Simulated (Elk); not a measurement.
**Does VAu4 carry moments in Elk?**

Wanted: the moments of VAu4 and the energy gained by spin polarisation.

Program: Elk 11.2.3 (patched build). Level of theory: PBEsol; all-electron APW+lo, Dirac cores, scalar-relativistic bands. Results are calculated unless marked as measured.

### 1. Starting point

Symmetry: I4/m, No. 87, tetragonal system. The conventional cell has a = 6.491 Å, b = 6.491 Å, c = 4.030 Å, α = 90.00°, β = 90.00°, γ = 90.00°. V has 12 Au at 2.86 to 2.90 Å nearest. Nearest to Au lie 9 Au at 2.83 to 2.98 Å and 3 V at 2.86 to 2.90 Å. Farther neighbours are not listed.

The cell comes from a database of computed structures and need not be the stable phase.

### 2. Start 1: ferro +

The parallel start comes first: it fits the smallest cell, keeps the most symmetry and shows whether parallel moments form.

The last three numbers of an atom's line are a seed field in its sphere. It points against the wanted moment and shrinks by the factor reducebf each loop.

elk.in

```
tasks
  0
  33
  73

xctype
  22

rgkmax
  7.0

nempty
  8

swidth
  0.003

reducebf
  0.5

epsengy
  1e-05

maxscl
  100

lmaxi
  2

spinpol
  .true.

sppath
  './'

avec
  -6.13315371076 6.13315371076 3.80785109125
  6.13315371076 -6.13315371076 3.80785109125
  6.13315371076 6.13315371076 -3.80785109125

atoms
  2
  'V.in'
  1
  0.0000000000 0.0000000000 0.0000000000   0.000000 0.000000 -0.045000
  'Au.in'
  4
  0.6034164200 0.2047435500 0.8081599700   0.000000 0.000000 0.000000
  0.3965835800 0.7952564500 0.1918400300   0.000000 0.000000 0.000000
  0.2047435500 0.3965835800 0.6013271300   0.000000 0.000000 0.000000
  0.7952564500 0.6034164200 0.3986728700   0.000000 0.000000 0.000000

ngridk
  8 8 8

plot3d
  0 0 0
  1 0 0
  0 1 0
  0 0 1
  26 26 26
```

Launch:

```
$ OMP_NUM_THREADS=4 elk
```

Numbers of over 12 decimals in the logs are rounded to 6 here.

The program printed:

```text
Warning(init1): few empty states an atom for a second variation :    8.000000000
 they are its basis, with spin, DFT+U, afieldc (12 by default), in Hartree-Fock and RDMFT; 30 and more for pressures
Warning(gndstate): core states of species 2 leak from the muffin-tin :   0.2178119975E-03

--- INFO.OUT ---
┌─────────────────────────┐
│ Elk code version 11.2.3 │
└─────────────────────────┘

All units are atomic (Hartree, Bohr, etc.)

┌─────────────────────────────────────────────────┐
│ Ground-state run starting from atomic densities │
└─────────────────────────────────────────────────┘

Lattice vectors :
  -6.133153711       6.133153711       3.807851091
   6.133153711      -6.133153711       3.807851091
   6.133153711       6.133153711      -3.807851091

Reciprocal lattice vectors :
 -0.1105084026E-16  0.5122311949      0.8250303329
  0.5122311949     -0.1105084026E-16  0.8250303329
  0.5122311949      0.5122311949      0.2749046861E-16

Unit cell volume      :    572.9380247
Brillouin zone volume :   0.4329442326

Muffin-tin inner radius fraction :   0.1000000000E-01

Nuclei treated as point charges

Species : 1 (V)
 parameters loaded from : V.in
 name : vanadium
 nuclear charge    :   -23.00000000
 electronic charge :    23.00000000
 atomic mass :    92860.67382
 muffin-tin radius :    2.400000000
 number of radial points in muffin-tin :    993
 inner part over the whole radius :   0.9920165687E-02
 number on inner part of muffin-tin    :    699
 approximate nuclear radius :   0.6897515165E-04
 number of mesh points to nuclear radius :    327
 atomic positions (lattice), magnetic fields (Cartesian) :
  1 :   0.00000000  0.00000000  0.00000000    0.00000000  0.00000000 -0.04500000

Species : 2 (Au)
 parameters loaded from : Au.in
 name : gold
 nuclear charge    :   -79.00000000
 electronic charge :    79.00000000
 atomic mass :    359048.0562
 muffin-tin radius :    2.651947224
 number of radial points in muffin-tin :   1393
 inner part over the whole radius :   0.9965142308E-02
 number on inner part of muffin-tin    :    999
 approximate nuclear radius :   0.1033733540E-03
 number of mesh points to nuclear radius :    525
 atomic positions (lattice), magnetic fields (Cartesian) :
  1 :  -0.39658358  0.20474355 -0.19184003    0.00000000  0.00000000  0.00000000
  2 :   0.39658358 -0.20474355  0.19184003    0.00000000  0.00000000  0.00000000
  3 :   0.20474355  0.39658358 -0.39867287    0.00000000  0.00000000  0.00000000
  4 :  -0.20474355 -0.39658358  0.39867287    0.00000000  0.00000000  0.00000000

Total number of atoms per unit cell :    5
Total muffin-tin volume :    370.4009500
 ratio of muffin-tin to unit cell volume :   0.6464939208

Spin treatment :
 spin-polarised
 global magnetic field (Cartesian) :    0.000000000       0.000000000       0.000000000
 collinear magnetisation in z-direction

Number of Bravais lattice symmetries :   16
Number of crystal symmetries         :    8
Crystal has inversion symmetry
Real symmetric eigensolver will be used

k-point grid :      8     8     8
k-point offset :    0.000000000       0.000000000       0.000000000
k-point set is reduced with full crystal symmetry group
Total number of k-points :       78

Muffin-tin radius times maximum |G+k| :    7.000000000
 using average radius
Maximum |G+k| for APW functions       :    2.690695573
Maximum (1/2)|G+k|²                   :    3.619921334
Maximum |G| for potential and density :    12.00000000
Constant for pseudocharge density :    8
 order of it for each species :   15  15
 order of it for pair densities of each species (exact exchange by exxq0 0: 15) :    8  10
Radial integration step length :    1

G-vector grid sizes :     40    40    40
Number of G-vectors :    16723

Maximum angular momentum used for
 APW functions            :    8
 outer part of muffin-tin :    6
 inner part of muffin-tin :    2

Total nuclear charge    :   -339.0000000
Total core charge       :    202.0000000
Total valence charge    :    137.0000000
Total excess charge     :    0.000000000
Total electronic charge :    339.0000000

Effective Wigner radius, rₛ :   0.7389353551

Number of empty states         :     40
Total number of valence states :    218
Total number of core states    :    202

Third-order local-orbitals added for an l without core states : T
Total number of local-orbitals :    170

Exchange-correlation functional :     22     0     0
 PBEsol, Phys. Rev. Lett. 100, 136406 (2008)
 gradient requirement :    1
 generalised gradient approximation (GGA)

Smearing type :    3
 Fermi-Dirac
Smearing width :   0.3000000000E-02
Effective electronic temperature (K) :    947.3250744

Mixing type :    3
 Broyden mixing, J. Phys. A: Math. Gen. 17, L317 (1984)

Kohn-Sham potential initialised from atomic data

┌──────────────────────────────┐
│ Self-consistent loop started │
└──────────────────────────────┘

┌─────────────────┐
│ Loop number : 1 │
└─────────────────┘

Energies :
 Fermi                       :     0.144515
 sum of occupied eigenvalues :     -47431.015732016
 electron kinetic            :      88435.991703268
 core electron kinetic       :      84852.347750109
 Coulomb                     :     -164071.03212664
 Coulomb potential           :     -133998.47179291
 nuclear-nuclear             :     -7198.2454258253
 electron-nuclear            :     -179926.95749487
 Hartree                     :      23054.170794056
 Madelung                    :     -97071.796230183
 xc potential                :     -1868.4416397395
 xc effective B-field        :    -0.101824
 external B-field            :      0.000000
 exchange                    :     -1460.4029391385
 correlation                 :     -22.928541850463
 electron entropic           :    -0.45654302596675E-02
 total energy                :     -77118.376469789
 (external B-field energy excluded from total)

Density of states at Fermi energy :    157.3440593
 (states/Hartree/unit cell)

Estimated indirect band gap :   0.1436423530E-03
 from k-point 25 to k-point 38
Estimated direct band gap   :   0.1404442005E-02
 at k-point 47

Charges :
 core                        :    202.0000000
 valence                     :    137.0000000
 interstitial                :    6.607489439
 muffin-tins (core leakage)
  species : 1 (V)
   atom 1                    :    22.96748998     ( -0.2221803577E-06)
  species : 2 (Au)
   atom 1                    :    77.35625514     (  0.2427349593E-03)
   atom 2                    :    77.35625514     (  0.2427349593E-03)
   atom 3                    :    77.35625514     (  0.2427349593E-03)
   atom 4                    :    77.35625514     (  0.2427349593E-03)
 total in muffin-tins        :    332.3925106
[...]
species : 2 (Au)
   atom 1                    :   0.1789291637E-01
   atom 2                    :   0.1789291637E-01
   atom 3                    :   0.1789291637E-01
   atom 4                    :   0.1789291637E-01
 total in muffin-tins        :    2.478308863
 total moment                :    2.568083727

┌─────────────────┐
│ Loop number : 2 │
└─────────────────┘

Energies :
 Fermi                       :     0.148222
 sum of occupied eigenvalues :     -47431.760506023
 electron kinetic            :      88435.372430979
 core electron kinetic       :      84850.563738992
 Coulomb                     :     -164073.28180810
 Coulomb potential           :     -133992.77974901
 nuclear-nuclear             :     -7198.2454258253
 electron-nuclear            :     -179937.23867291
 Hartree                     :      23062.202290637
 Madelung                    :     -97076.891933597
 xc potential                :     -1874.2632174878
 xc effective B-field        :    -0.96299168739206E-01
 external B-field            :      0.000000
 exchange                    :     -1460.4619063337
 correlation                 :     -22.930198176138
 electron entropic           :    -0.45016009997179E-02
 total energy                :     -77121.305983232
 (external B-field energy excluded from total)

Density of states at Fermi energy :    156.9322108
 (states/Hartree/unit cell)

Estimated indirect band gap :   0.1124499636E-03
 from k-point 28 to k-point 36
Estimated direct band gap   :   0.4202442650E-03
 at k-point 48

Charges :
 core                        :    202.0000000
 valence                     :    137.0000000
 interstitial                :    6.590553586
 muffin-tins (core leakage)
  species : 1 (V)
   atom 1                    :    22.74032538     ( -0.2221796915E-06)
  species : 2 (Au)
   atom 1                    :    77.41728026     (  0.2418133817E-03)
   atom 2                    :    77.41728026     (  0.2418133817E-03)
   atom 3                    :    77.41728026     (  0.2418133817E-03)
   atom 4                    :    77.41728026     (  0.2418133817E-03)
 total in muffin-tins        :    332.4094464
 total calculated charge     :    338.9970674
 total charge                :    339.0000000
 error                       :   0.2932644679E-02

Moments :
 interstitial                :   0.9712113586E-01
 muffin-tins
  species : 1 (V)
   atom 1                    :    2.329803665
  species : 2 (Au)
   atom 1                    :   0.1032650855E-01
   atom 2                    :   0.1032650855E-01
   atom 3                    :   0.1032650855E-01
   atom 4                    :   0.1032650855E-01
 total in muffin-tins        :    2.371109699
 total moment                :    2.468230835

RMS change in Kohn-Sham potential (target) :    2.451887936     (  0.1000000000E-05)
Absolute change in total energy (target)   :    2.929513443     (  0.1000000000E-04)

[... loops 3 to 20 left out ...]

┌──────────────────┐
│ Loop number : 21 │
└──────────────────┘

Energies :
 Fermi                       :     0.308706
 sum of occupied eigenvalues :     -47408.210352214
 electron kinetic            :      88476.399289354
 core electron kinetic       :      84856.318821956
 Coulomb                     :     -164110.10526720
 Coulomb potential           :     -133928.51777612
 nuclear-nuclear             :     -7198.2454258253
 electron-nuclear            :     -180076.85536688
 Hartree                     :      23164.995525501
 Madelung                    :     -97145.846379137
 xc potential                :     -1956.0302398371
 xc effective B-field        :    -0.61625615122352E-01
 external B-field            :      0.000000
 exchange                    :     -1462.2540051140
 correlation                 :     -22.950859406518
 electron entropic           :    -0.37593236976866E-02
 total energy                :     -77118.914601690
 (external B-field energy excluded from total)

Density of states at Fermi energy :    127.7334689
 (states/Hartree/unit cell)

Estimated indirect band gap :   0.4608453411E-04
 from k-point 19 to k-point 62
Estimated direct band gap   :   0.3506382157E-02
 at k-point 49

Charges :
 core                        :    202.0000000
 valence                     :    137.0000000
 interstitial                :    5.918247356
 muffin-tins (core leakage)
  species : 1 (V)
   atom 1                    :    21.34630803     ( -0.2221825444E-06)
  species : 2 (Au)
   atom 1                    :    77.93386115     (  0.2178119886E-03)
   atom 2                    :    77.93386115     (  0.2178119886E-03)
   atom 3                    :    77.93386115     (  0.2178119886E-03)
   atom 4                    :    77.93386115     (  0.2178119886E-03)
 total in muffin-tins        :    333.0817526
 total calculated charge     :    338.9970556
 total charge                :    339.0000000
 error                       :   0.2944409409E-02

Moments :
 interstitial                :   0.1532016582
 muffin-tins
  species : 1 (V)
   atom 1                    :    1.778920443
  species : 2 (Au)
   atom 1                    :  -0.3946279237E-02
   atom 2                    :  -0.3946279237E-02
   atom 3                    :  -0.3946279237E-02
   atom 4                    :  -0.3946279237E-02
 total in muffin-tins        :    1.763135326
 total moment                :    1.916336984

RMS change in Kohn-Sham potential (target) :   0.9819000960E-07 (  0.1000000000E-05)
Absolute change in total energy (target)   :   0.5367619451E-06 (  0.1000000000E-04)

Convergence targets achieved

┌──────────────────┐
│ Loop number : 22 │
└──────────────────┘

Energies :
 Fermi                       :     0.308706
 sum of occupied eigenvalues :     -47408.210334770
 electron kinetic            :      88476.399305107
 core electron kinetic       :      84856.318833583
 Coulomb                     :     -164110.10527247
 Coulomb potential           :     -133928.51778427
 nuclear-nuclear             :     -7198.2454258253
 electron-nuclear            :     -180076.85536938
 Hartree                     :      23164.995522740
 Madelung                    :     -97145.846380332
 xc potential                :     -1956.0302298542
 xc effective B-field        :    -0.61625644737231E-01
 external B-field            :      0.000000
 exchange                    :     -1462.2540052452
 correlation                 :     -22.950859402778
 electron entropic           :    -0.37593271115831E-02
 total energy                :     -77118.914591337
 (external B-field energy excluded from total)

Density of states at Fermi energy :    127.7336255
 (states/Hartree/unit cell)

Estimated indirect band gap :   0.4597094771E-04
 from k-point 19 to k-point 62
Estimated direct band gap   :   0.3506289819E-02
 at k-point 49

Charges :
 core                        :    202.0000000
 valence                     :    137.0000000
 interstitial                :    5.918247217
 muffin-tins (core leakage)
  species : 1 (V)
   atom 1                    :    21.34630812     ( -0.2221816509E-06)
  species : 2 (Au)
   atom 1                    :    77.93386116     (  0.2178119975E-03)
   atom 2                    :    77.93386116     (  0.2178119975E-03)
   atom 3                    :    77.93386116     (  0.2178119975E-03)
   atom 4                    :    77.93386116     (  0.2178119975E-03)
 total in muffin-tins        :    333.0817528
 total calculated charge     :    338.9970556
 total charge                :    339.0000000
 error                       :   0.2944409624E-02

Moments :
 interstitial                :   0.1532010875
 muffin-tins
  species : 1 (V)
   atom 1                    :    1.778921068
  species : 2 (Au)
   atom 1                    :  -0.3946194492E-02
   atom 2                    :  -0.3946194492E-02
   atom 3                    :  -0.3946194492E-02
   atom 4                    :  -0.3946194492E-02
 total in muffin-tins        :    1.763136291
 total moment                :    1.916337378

┌──────────────────────────────┐
│ Self-consistent loop stopped │
└──────────────────────────────┘

Warning : core states of species 2 leak from the muffin-tin :   0.2178119975E-03

Wrote STATE.OUT
```

Elapsed: 16 min, on 4 threads of Arm Neoverse V1, shared host; peak memory 0.82 GiB.

Spin moment in the muffin-tin sphere by atom:

```csv
atom,spin moment in the muffin-tin sphere (μB)
V1,1.78
Au2,0.00
Au3,0.00
Au4,0.00
Au5,0.00
```

This step gave:

- density of states at the Fermi level: 4.694 states/eV/cell
- moment between the spheres: 0.1532 μB
- magnetization: 1.916 μB
- final state: ferromagnetic

After 22 cycles the largest moment stands at 1.78 μB.

[end of part 1 of 2]

[Logs and program files are shortened in this print: banners, set-up blocks, solver, clock and traceback lines can be left out without a mark of their own.]

[Logs are printed without paths, hosts, clocks, repeated set-up lines and the standing remarks that a program may print on its own settings, such as how far it seeks lower states.]

[Hosts, paths, dates, database ids (printed as entryN), source tags and the programs' standing remarks are cut or masked in the printed files.]

[Where a cell is said to come from a database of computed structures, the database is the Materials Project.]
